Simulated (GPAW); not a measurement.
# A resonance of the N K edge of BN (Qingsongite, F-43m) against bond length

The cell was scaled uniformly, with the atoms at fixed fractional places, and the N K spectrum of atom 1 (4 B at 1.57 Å (tetrahedral, site symmetry -43m) at V × 1) was computed each time (GPAW, LDA, full core hole (charged cell), 16-atom cell with 5.1 Å between holes, 6×6×6 k points, dipole transitions, Gaussian full width 0.9 eV up to 4 eV, rising linearly to 3.5 eV at 25 eV). One of the maxima over 12 eV that can be followed through the series is drawn at random; its energy counts from each run's own zero, the lowest empty level, and is refined by a parabola through three grid points.

| volume | nearest distance R (Å) | maximum (eV) |
| --- | --- | --- |
| V × 0.94 | 1.533 | 15.37 |
| V × 0.97 | 1.550 | 15.03 |
| V × 1 | 1.565 | ? |
| V × 1.03 | 1.581 | 14.38 |
| V × 1.06 | 1.596 | 14.09 |

**Question.** A scattering resonance should follow E = a + b/R². Fit this to the given rows and predict the maximum at V × 1.

With x = 1/R²: 0.42552, 0.41623, 0.40007 and 0.39259 Å⁻², mean 0.40860; the mean of E is 14.718 eV. Σ(x − x̄)(E − Ē) = 0.02635 and Σ(x − x̄)² = 0.0006736, so b = 39.1 eV Å² and a = 14.718 − 39.1 × 0.40860 = -1.27 eV. The line passes the given rows within 0.01 eV. At R = 1.565 Å, x = 0.40829 and E = 14.71 eV. The run gives 14.70 eV: the interpolation misses by +0.01 eV, against a total move of 1.28 eV over the series. The offset a shouldn't be read as the rule's energy origin: the zero itself moves with volume. Over so small a range of R any smooth trend fits this form. The holes are only 5.1 Å apart, so the shape is probably not converged with cell size; no larger cell was run here. The mesh is coarse (0.25 Å⁻¹ between points), so small maxima may be mesh ripples.

Measured cost of this study's runs, whether or not they are used above (GPAW, LDA, BN, cutoff 500 eV), all on 4 MPI ranks of Arm Neoverse V2, shared host:

| run | atoms | k-mesh | spectrum's k-mesh | empty bands | core hole | wall time |
| --- | --- | --- | --- | --- | --- | --- |
| SCF | 2 | 12×12×12 | – | – | – | 3.5 s |
| core-level spectrum | 16 | 4×4×4 | 6×6×6 | 59 | FCH | 46 s |
| core-level spectrum | 16 | 4×4×4 | 6×6×6 | 56 | FCH | 44 s |
| core-level spectrum | 16 | 4×4×4 | 6×6×6 | 58 | FCH | 43 s |
| core-level spectrum | 16 | 4×4×4 | 6×6×6 | 61 | FCH | 50 s |
| core-level spectrum | 16 | 4×4×4 | 6×6×6 | 63 | FCH | 51 s |

[Hosts, paths, dates, database ids (printed as entryN), source tags and the programs' standing remarks are cut or masked in the printed files.]

[Lists of maxima count a maximum above −3 eV only where it reaches 4 % of the highest in the window and stands out from its surroundings by 2 % of it (1.5 % where it reaches 55 %); shoulders and weaker maxima are passed over, and of the rest the first, up to two pre-edge ones and the few strongest are named.]
